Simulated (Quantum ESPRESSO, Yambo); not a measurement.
# GaN (P6_3mc): Bethe-Salpeter spectra with Yambo, part 2 of 2

How far does the k mesh set the exciton binding of GaN (P6_3mc)?

Quantum ESPRESSO 7.5 and Yambo 5.3.0; PBE and many-body steps on it, plane waves. Known limits of the many-body steps: not at the basis limit; no spin-orbit coupling; coarse k mesh; bindings not settled in the k mesh.

So far. Step 21 (Empty states on the mesh, 12×12×8 mesh, 36 bands): On this mesh the gap is 1.925 eV. Step 23 (k mesh (12×12×8)): The lowest state lies at 2.576 eV, 0.175 eV under the direct gap.

The database entry behind the starting cell has ideal inner coordinates that were not refined, so it need not match the best structure at ambient conditions.

### Step 24. Triplet (no exchange term)

Contents of bse16.in:

```
optics
bss
bse
em1s
dipoles
rim_cut
RandQpts= 1000000
RandGvec= 1 RL
Chimod= "HARTREE"
BSKmod= "SEX"
BSEmod= "resonant"
BSSmod= "d"
BSENGexx= 1 RL
BSENGBlk= 4 Ry
% BSEQptR
 1 | 1 |
%
% BSEBands
 24 | 27 |
%
% BEnRange
 0 | 5 | eV
%
% BDmRange
 0.1 | 0.1 | eV
%
BEnSteps= 101
% BLongDir
 1 | 0 | 0 |
%
% BndsRnXs
 9 | 36 |
%
NGsBlkXs= 4 Ry
% LongDrXs
 1 | 1 | 1 |
%
% KfnQP_E
 0.826 | 1.0 | 1.0 |
%
WRbsWF
FFTGvecs= 47 Ry
```

The run is started by

```
> OMP_NUM_THREADS=1 mpirun -n 8 yambo -F bse16.in -J bse16,bse15_W -C bse16 > bse16.log
```

The lowest triplet lies at 2.573 eV; without spin-orbit coupling triplets are dark, so no spectrum is read.

The program warns that the window of bands cuts a degenerate level, which breaks the symmetry of states and spectrum.

### Step 25. Empty states on the mesh, 15×15×10 mesh, 36 bands

This step: Quantum ESPRESSO 7.5; DFT, PBE, plane waves, norm-conserving pseudopotentials.

Contents of pw.in:

```
&control
  calculation = 'nscf'
  prefix = 'x'
  outdir = 'o'
  pseudo_dir = 'pseudo'
/
&system
  ibrav = 0
  nat = 4
  ntyp = 2
  ecutwfc = 104.0
  nbnd = 36
  force_symmorphic = .true.
/
&electrons
  conv_thr = 1e-9
  electron_maxstep = 80
  diago_full_acc = .true.
  diago_thr_init = 5e-6
/
ATOMIC_SPECIES
  Ga 69.723 Ga.upf
  N 14.007 N.upf
CELL_PARAMETERS angstrom
  3.1900000000 -0.0000000000 0.0000000000
  -1.5950000000 2.7626210381 0.0000000000
  0.0000000000 0.0000000000 5.1890000000
ATOMIC_POSITIONS crystal
  Ga 0.6666666667 0.3333333333 0.0000000000
  Ga 0.3333333333 0.6666666667 0.5000000000
  N 0.6666666667 0.3333333333 0.3750000000
  N 0.3333333333 0.6666666667 0.8750000000
K_POINTS automatic
  15 15 10 0 0 0
```

The run is started by

```
> OMP_NUM_THREADS=1 mpirun -n 8 pw.x -nk 4 -in pw.in > pw.out
```

Elapsed: 21 s, on 8 MPI ranks; peak memory 0.45 GiB.

This step gave:

| Quantity | Value |
| --- | --- |
| gap | 1.925 eV |
| k of the valence top | 0, 0, 0 |
| k of the conduction bottom | 0, 0, 0 |
| least direct gap | 1.925 eV |
| k points computed | 238 |
| lowest point of the top converged band, above the valence top | 13.82 eV |

On this mesh the gap is 1.925 eV.

### Step 26. Conversion and set-up

This step: Yambo 5.3.0; conversion and set-up on PBE, plane waves, norm-conserving pseudopotentials.

The run is started by

```
> (cd o/x.save; p2y > p2y.log; mv SAVE ../..); yambo > setup.log
```

### Step 27. k mesh (15×15×10)

This step: Bethe-Salpeter equation on PBE with a scissors shift, plane waves, norm-conserving pseudopotentials.

bse18.in, as its differences from bse16.in of step 24:

```diff
@@ -12,3 +12,3 @@
 BSSmod= "d"
-BSENGexx= 1 RL
+BSENGexx= 20 Ry
 BSENGBlk= 4 Ry
```

The run is started by

```
> OMP_NUM_THREADS=1 mpirun -n 8 yambo -F bse18.in -J bse18 -C bse18 > bse18.log
```

Numbers from this step:

| Item | Value |
| --- | --- |
| transitions in the window | 6750 |
| direct gap of the transition levels | 2.751 eV |
| lowest state | 2.609 eV |
| first strong exciton (over a fiftieth of the strongest listed) | 2.609 eV |
| binding of the lowest state below the direct gap | 0.1423 eV |
| Coulomb term of one mesh cell | 0.1575 eV |

The binding is 0.90 times the screened Coulomb term of one mesh cell (0.16 eV), so it is not shown settled.

The lowest state lies at 2.609 eV, 0.142 eV under the direct gap.

The window of bands is narrower than in the first exciton run, so this row is not like for like with it.

The program warns that the window of bands cuts a degenerate level, which breaks the symmetry of states and spectrum.

### Step 28. Triplet (no exchange term)

bse19.in, as its differences from bse18.in of step 27:

```diff
@@ -12,3 +12,3 @@
 BSSmod= "d"
-BSENGexx= 20 Ry
+BSENGexx= 1 RL
 BSENGBlk= 4 Ry
```

The run is started by

```
> OMP_NUM_THREADS=1 mpirun -n 8 yambo -F bse19.in -J bse19,bse18_W -C bse19 > bse19.log
```

The lowest triplet lies at 2.607 eV; without spin-orbit coupling triplets are dark, so no spectrum is read.

The program warns that the window of bands cuts a degenerate level, which breaks the symmetry of states and spectrum.

### Step 29. Spectrum in a wider window

Contents of bse20.in:

```
optics
bss
bse
em1s
dipoles
rim_cut
RandQpts= 1000000
RandGvec= 1 RL
Chimod= "HARTREE"
BSKmod= "SEX"
BSEmod= "resonant"
BSSmod= "h"
BSENGexx= 20 Ry
BSENGBlk= 4 Ry
% BSEQptR
 1 | 1 |
%
% BSEBands
 23 | 28 |
%
% BEnRange
 0 | 8 | eV
%
% BDmRange
 0.1 | 0.1 | eV
%
BEnSteps= 161
% BLongDir
 1 | 0 | 0 |
%
% BndsRnXs
 9 | 36 |
%
NGsBlkXs= 4 Ry
% LongDrXs
 1 | 1 | 1 |
%
% KfnQP_E
 0.826 | 1.0 | 1.0 |
%
BSHayTrs= -0.02
FFTGvecs= 47 Ry
```

The run is started by

```
> OMP_NUM_THREADS=1 mpirun -n 8 yambo -F bse20.in -J bse20,bse18_W -C bse20 > bse20.log
```

Numbers from this step:

```
transitions in the window           : 18000
direct gap of the transition levels : 2.751 eV
```

The ε₂ has structure finer than the step of the table below, so its rows give means over 0.2 eV, whole bins alone (the curve runs from 0 to 8 eV). Peaks (eV: height): BSE 3.85: 3.24, 6.05: 10.7, 6.90: 8.55; no electron-hole interaction 4.05: 2.19, 6.45: 6.49, 7.20: 7.30, 7.75: 7.08.

Field along x; broadening 0.1 eV; transition window only. Limits: finite bands, cutoff and mesh; no spin-orbit coupling; exciton not shown settled in the k mesh. ε₂ against photon energy; means over each step:

```csv
photon energy (eV),BSE,no electron-hole interaction
0.2,0.0316,0.0220
0.4,0.0346,0.0238
0.6,0.0383,0.0258
0.8,0.0427,0.0282
1.0,0.0480,0.0310
1.2,0.0548,0.0344
1.4,0.0636,0.0385
1.6,0.0756,0.0438
1.8,0.0931,0.0508
2.0,0.122,0.0609
2.2,0.179,0.0770
2.4,0.366,0.110
2.6,0.964,0.233
2.8,1.29,0.433
3.0,2.17,0.668
3.2,2.09,1.01
3.4,1.79,1.26
3.6,1.97,1.13
3.8,2.88,1.08
4.0,1.92,1.84
4.2,1.74,1.50
4.4,2.88,1.07
4.6,2.97,1.54
4.8,2.42,1.94
5.0,3.23,1.58
5.2,3.34,1.82
5.4,4.64,1.82
5.6,5.80,1.95
5.8,6.29,2.95
6.0,9.38,2.99
6.2,8.59,3.33
6.4,6.18,5.71
6.6,5.88,6.02
6.8,7.71,5.53
7.0,6.63,5.59
7.2,4.84,7.09
7.4,4.78,6.54
7.6,4.82,6.52
7.8,4.79,6.78
```

The program warns that the window of bands cuts a degenerate level, which breaks the symmetry of states and spectrum.

### Step 30. The runs together

```csv
run,mesh,transitions,broadening (eV),direct gap (eV),lowest state (eV),binding (eV),mesh cell's term (eV),tallest peak (eV),height
excitons,3×3×4,864,0.1,2.751,2.423,0.328,0.409,2.40,27.7
triplet (no exchange term),3×3×4,864,0.1,2.751,2.357,0.394,0.409,-,-
k mesh (6×6×4),6×6×4,3456,0.1,2.751,2.432,0.319,0.370,-,-
triplet (no exchange term),6×6×4,3456,0.1,2.751,2.416,0.335,0.370,-,-
k mesh (9×9×6),9×9×6,2916,0.1,2.751,2.522,0.229,0.260,-,-
triplet (no exchange term),9×9×6,2916,0.1,2.751,2.516,0.235,0.260,-,-
k mesh (12×12×6),12×12×6,3456,0.1,2.751,2.559,0.192,0.216,3.70,3.34
triplet (no exchange term),12×12×6,3456,0.1,2.751,2.556,0.195,0.216,-,-
k mesh (12×12×8),12×12×8,3456,0.1,2.751,2.576,0.175,0.197,4.25,3.29
triplet (no exchange term),12×12×8,3456,0.1,2.751,2.573,0.178,0.197,-,-
k mesh (15×15×10),15×15×10,6750,0.1,2.751,2.609,0.142,0.158,3.85,2.78
triplet (no exchange term),15×15×10,6750,0.1,2.751,2.607,0.144,0.158,-,-
spectrum in a wider window,15×15×10,18000,0.1,2.751,-,-,-,6.05,10.7
```

### Step 31. What came out

```json
{
  "excitons": "lowest state 2.423 eV (not settled in the k mesh)",
  "triplet (no exchange term)": "lowest state 2.573 eV (not settled in the k mesh)",
  "k mesh (6×6×4)": "lowest state 2.432 eV (not settled in the k mesh)",
  "k mesh (9×9×6)": "lowest state 2.522 eV (not settled in the k mesh)",
  "k mesh (12×12×6)": "lowest state 2.559 eV (not settled in the k mesh)",
  "k mesh (12×12×8)": "lowest state 2.576 eV (not settled in the k mesh)"
}
```

What this shows: On the 3×3×4 mesh the lowest exciton lies at 2.423 eV, 0.328 eV below the direct gap; one cell of the mesh carries a screened Coulomb term of 0.41 eV by a cubic estimate, rough for this lattice, so this binding is not shown settled. Between the two densest meshes the binding falls by 0.84 of the fall in the mesh cell's term (the screened Coulomb energy of a charge repeated on the supercell that the mesh stands for). The binding is still 0.9 times that term, so the mesh does not resolve the exciton and no limit can be drawn. Triplet (no exchange term), against «excitons (3×3×4)»: the lowest state moves by −0.066 eV (keys changed: BSENGexx). Triplets are dark. k mesh (6×6×4), against «excitons (3×3×4)»: the lowest state moves by +0.010 eV. Triplet (no exchange term), against «k mesh (6×6×4)»: the lowest state moves by −0.017 eV (keys changed: BSENGexx). Triplets are dark. k mesh (9×9×6), against «k mesh (6×6×4)»: the lowest state moves by +0.090 eV (keys changed: BSEBands, the mesh and the band window). Triplet (no exchange term), against «k mesh (9×9×6)»: the lowest state stays within 0.01 eV (keys changed: BSENGexx). Triplets are dark. k mesh (12×12×6), against «k mesh (9×9×6)»: the lowest state moves by +0.037 eV (keys changed: BSEBands, the mesh and the band window). Triplet (no exchange term), against «k mesh (12×12×6)»: the lowest state stays within 0.01 eV (keys changed: BSENGexx). Triplets are dark. k mesh (12×12×8), against «k mesh (12×12×6)»: the lowest state moves by +0.016 eV (keys changed: BSEBands, the mesh and the band window). Triplet (no exchange term), against «k mesh (12×12×8)»: the lowest state stays within 0.01 eV (keys changed: BSENGexx). Triplets are dark. A rigid shift treats all transitions alike. In the G0W0 table the openings from the upper filled bands to the empty bands at the same k run from +0.83 to +1.00 eV (median +0.91), where the shift is +0.83 eV, so peaks stand off by such differences. Lines within a few meV of each other can be one level split by numerical noise, or distinct levels. Screening is static and electronic alone, and only transitions inside the band window count. The 3×3×4 mesh is coarse for this cell, which bears on the long-range parts of exchange and screening. The many-body steps are scalar-relativistic: spin-orbit coupling is not in them.

[Paths, hosts, dates, memory and timing lines, banners, echoed tables and standing remarks are left out of the program output.]

[Logs are printed without paths, hosts, clocks, repeated set-up lines and the standing remarks that a program may print on its own settings, such as how far it seeks lower states.]

[Runs of the session that timed out or met a known fault of the program may be left out.]

[Hosts, paths, dates, database ids (printed as entryN), source tags and the programs' standing remarks are cut or masked in the printed files.]
